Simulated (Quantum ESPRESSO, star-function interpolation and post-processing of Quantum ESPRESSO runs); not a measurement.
# Lorenz number and thermopower of n-type boron arsenide at 3×10¹⁹ electrons per cm³

## Problem

Cubic boron arsenide conducts heat exceptionally well through its lattice. To find what the electrons of a doped crystal add, an engineer measures the electrical conductivity σ and converts it with κ_e = LσT. The metallic value of the Lorenz number L is often used, but a doped semiconductor may lie well below that limit. The thermopower S follows from the same integrals and can be measured on the same sample.

The crystal is n-type at 300 K, with the electron density and band data below. As-grown crystals are usually p-type, so the density is a design value. The conduction band has six equivalent valleys on the lines from Γ to X. Their masses were computed with the PBEsol functional, from a starting structure taken from the Crystallography Open Database.

| quantity | symbol | value | unit | origin |
| --- | --- | --- | --- | --- |
| temperature | T | 300 | K | chosen condition |
| electron density | n | 3.00×10¹⁹ | cm⁻³ | chosen condition |
| longitudinal mass of the conduction valley at the point 0.80 of the way from Γ to X | m_l | 1.08 | m₀ | computed [1] |
| transverse mass (twofold) of the conduction valley at the point 0.80 of the way from Γ to X | m_t | 0.210 | m₀ | computed [1] |
| number of equivalent valleys in the zone | g | 6 | – | computed [1] |
| non-parabolicity α of E(1 + αE) = ħ²k²/2m, from the computed band at two small steps from the extremum, mean over the light directions, conduction valley (context) | α | 0.31 | 1/eV | computed [1] |
| fundamental gap, indirect, from the Γ point to the point 0.80 of the way from Γ to X (context) | E_g | 1.08 | eV | computed [1] |
| measured gap of the crystal, as context (indirect gap from Tauc plot of optical absorption) | E_g^exp | 1.82 | eV | measured [2] |

[1] Computed: Quantum ESPRESSO 7.5, DFT PBEsol, scalar-relativistic, plane waves, GBRV ultrasoft pseudopotentials.

[2] Measured: "Photoluminescence mapping and time-domain thermo-photoluminescence for rapid imaging and measurement of thermal conductivity of boron arsenide" (2019, arXiv:1910.07149); 300 K; UV-visible absorption, indirect Tauc plot; three thin as-grown single crystals with the same absorption edge; Extrapolated from an indirect Tauc plot at room temperature; samples show defect-related sub-gap absorption tails; phonon and exciton energies not separated; not quite like for like: wide_or_extrapolated_fit.

Constants: k_B = 8.6173×10⁻⁵ eV/K; h = 6.6261×10⁻³⁴ J s; k_B = 1.3806×10⁻²³ J/K; m_0 = 9.1094×10⁻³¹ kg; e = 1.6022×10⁻¹⁹ C.

1. Express L and S through the energy distribution of the carriers that transport charge, and find the two limits of L.
2. Locate the Fermi level relative to the band edge.
3. Calculate L and S, and the value L would have in a metal.
4. Compare with a full-band calculation and decide what limits the accuracy.

## Solution

### The Lorenz number as a variance

Linear transport with elastic scattering starts from the integrals

K_p = ∫ σ(E) (E − μ)^p (−∂f/∂E) dE,

where f is the Fermi function and μ the chemical potential. For carriers of charge q,

σ = K₀, S = K₁/(qTK₀), κ_e = (K₂ − K₁²/K₀)/(q²T),

the last at zero electric current. Let x be the energy above the band edge divided by k_BT, and η the chemical potential on the same scale. Averages ⟨…⟩ are taken with the weight σ(x)(−∂f/∂x). For electrons, q = −e, and

L = κ_e/(σT) = (k_B/e)² (⟨x²⟩ − ⟨x⟩²)

S = −(k_B/e)(⟨x⟩ − η).

Two approximations now fix σ(x). The valleys are parabolic, so the density of states grows as x^{1/2} and the squared velocity as x. The relaxation time τ is constant. Hence σ(x) ∝ x^{3/2}; the anisotropy of the valleys affects only a prefactor, which cancels. Integration by parts gives

⟨x⟩ = (5/2) F_{3/2}/F_{1/2}, ⟨x²⟩ = (35/4) F_{5/2}/F_{1/2},

with the normalised Fermi-Dirac integrals

F_j(η) = [1/Γ(j+1)] ∫₀^∞ x^j dx/(1 + e^{x−η}).

Without degeneracy all F_j equal e^η, and the variance is 35/4 − 25/4 = 5/2. At strong degeneracy σ(x) hardly changes across the narrow peak of −∂f/∂x, whose own variance is π²/3. The two limits of L are therefore 5/2 (k_B/e)² and π²/3 (k_B/e)².

### The Fermi level

The density-of-states mass of one valley is the geometric mean

m_d = (m_l m_t²)^{1/3} = (1.08 × 0.210²)^{1/3} m₀ = 0.362 m₀.

For the free-electron mass, the effective density of states is

N₀ = 2(2πm₀k_BT/h²)^{3/2}
= 2 × [2π × 9.1094×10⁻³¹ × 1.3806×10⁻²³ × 300/(6.6261×10⁻³⁴)²]^{3/2} × 10⁻⁶ cm⁻³
= 2.509×10¹⁹ cm⁻³,

where 10⁻⁶ converts m⁻³ to cm⁻³. Each valley lies inside the zone and counts as a whole ellipsoid:

N_c = g(m_d/m₀)^{3/2} N₀ = 6 × 0.362^{3/2} × 2.509×10¹⁹ = 3.28×10¹⁹ cm⁻³

u = n/N_c = 3.00×10¹⁹/3.28×10¹⁹ = 0.9146.

The condition F_{1/2}(η) = u is inverted by the Joyce-Dixon series:

η = ln u + u/√8 − (√3/9 − 3/16)u²
= −0.08927 + 0.3234 − 0.004141 = 0.2300.

The Fermi level is just inside the band, between the two limits.

### Moments, Lorenz number and thermopower

The integrals at this η are found by numerical quadrature. With x = t² the integrand becomes 2t^{2j+1}/(1 + e^{t²−η}), and the trapezoidal rule with steps of 0.25 from t = 0 to 6 is sufficient. The sums are divided by Γ(3/2) = √π/2, Γ(5/2) = 3√π/4 and Γ(7/2) = 15√π/8.

Fermi-Dirac integrals at this η (normalised Fermi-Dirac integrals F_j(η) = [1/Γ(j+1)] ∫₀^∞ x^j dx/(1 + e^{x−η}) by numerical quadrature):

| j | F_j(η) |
| --- | --- |
| 1/2 | 0.91456 |
| 3/2 | 1.0600 |
| 5/2 | 1.1485 |

The first entry reproduces u, which confirms the series for η. The moments are

⟨x⟩ = 2.5 × 1.0600/0.91456 = 2.8976

⟨x²⟩ = 8.75 × 1.1485/0.91456 = 10.988.

With

(k_B/e)² = (1.3806×10⁻²³/1.6022×10⁻¹⁹)² = 0.7425×10⁻⁸ V²/K²,

the Lorenz number is

L = 0.7425×10⁻⁸ × (10.988 − 2.8976²) = 1.92×10⁻⁸ V²/K².

The metallic, or Sommerfeld, value is

L₀ = (π²/3) × 0.7425×10⁻⁸ = 2.44×10⁻⁸ V²/K².

The thermopower is

S = −(1.3806×10⁻²³/1.6022×10⁻¹⁹) × 10⁶ × (2.8976 − 0.2300) = −229.9 μV/K.

### Comparison with the full bands

The reference is a Boltzmann calculation with the full PBEsol bands, interpolated from a 16 × 16 × 16 mesh, also at constant τ.

| quantity | this estimate | held against | unit | estimate less reference |
| --- | --- | --- | --- | --- |
| Lorenz number, parabolic band | 1.92 | 1.92 (a) | 10⁻⁸ V²/K² | 0 (+0.0 %) |
| Sommerfeld value used at this density | 2.44 | 1.92 (a) | 10⁻⁸ V²/K² | +0.520 (+27 %) |
| thermopower | −229.9 | −222.4 (a) | μV/K | −7.5 (−3.4 %) |
| reduced Fermi level η | 0.2300 | 0.251 (a) | – | −0.021 |

(a) Full calculation: star-function interpolation and post-processing of Quantum ESPRESSO runs, DFT PBEsol, scalar-relativistic, plane waves, GBRV ultrasoft pseudopotentials.

The Lorenz numbers agree within rounding, whereas the metallic value would overstate κ_e by 27 %. The agreement is a mild test. For small e^η, F_j ≈ e^η(1 − e^η/2^{j+1}), which gives a variance of about 5/2 + 0.11e^η. L therefore hardly responds to η, or to the masses that enter through it.

The thermopower is more revealing: its magnitude is 7.5 μV/K too large. Since ⟨x⟩ rises with η, S changes by less than k_B/e, about 86 μV/K, per unit of η. The printed difference of 0.021 in η thus explains less than 2 μV/K.

Non-parabolicity does not explain the rest. The thermal energy is k_BT = 8.6173×10⁻⁵ × 300 = 0.02585 eV, so a = αk_BT is about 0.008. To first order, the relation E(1 + αE) = ħ²k²/2m multiplies σ(x) by 1 − ax/2 and the density of states by 1 + 5ax/2. The first factor lowers ⟨x⟩ by about 0.01, or 1 μV/K. The second lowers η by a few hundredths at fixed density, which raises |S| by 2 to 3 μV/K. The net correction points away from the reference. Extra states where neighbouring valleys join near X would also lower η.

Nor does the full calculation show a markedly lighter valley: its conductivity mass, and its density-of-states mass counted from the same band edge, both lie within about 3 % of the values for the parabolic valleys. The comparison does not separate a small error in the interpolated band edge from a difference in the shape of σ(E), so the cause of the remaining few μV/K stays open.

### What limits the accuracy

For a real crystal the limiting input is the scattering law, which the comparison cannot test because both calculations hold τ constant. If τ ∝ E^r, the non-degenerate weight is x^{3/2+r}e^{−x}, whose mean and variance are both 5/2 + r. Then

L = (5/2 + r)(k_B/e)².

Acoustic-phonon scattering, with r = −1/2, lowers this limit by a fifth and |S| by roughly 40 μV/K. The effect on L is somewhat smaller at the present density, because the degenerate limit does not depend on r. Ionised impurities, which matter at this doping, favour positive r and act in the opposite direction.

The masses come second. Since N_c ∝ m_d^{3/2} and dη/d ln u is about 1.3 here, a mass 10 % larger lowers η by about 0.2. That raises |S| by less than 20 μV/K and leaves L almost unchanged. The computed gap is far below the measured one, but it does not enter the formulas, and minority carriers are negligible at this doping. Band tails and incomplete ionisation are outside both calculations.

Wall times in the study that this comes from, which may hold more runs than are used here (Quantum ESPRESSO's pw.x, PBEsol, BAs, 2 atoms, cutoff 40 Ry), all on 3 MPI ranks of Intel Xeon at 2.80GHz (Skylake/Cascade Lake), shared host:

| run | k-mesh | dense mesh | wall time |
| --- | --- | --- | --- |
| cell relaxation | 8×8×8 | – | 6.8 s |
| SCF | 8×8×8 | – | 2.6 s |
| states at fixed density | 16×16×16 | 16×16×16 | 6.8 s |
| bands at fixed density | – | – | 6.8 s |

Each time is that of one step. Some steps read the files of earlier runs, which need not all be listed here.
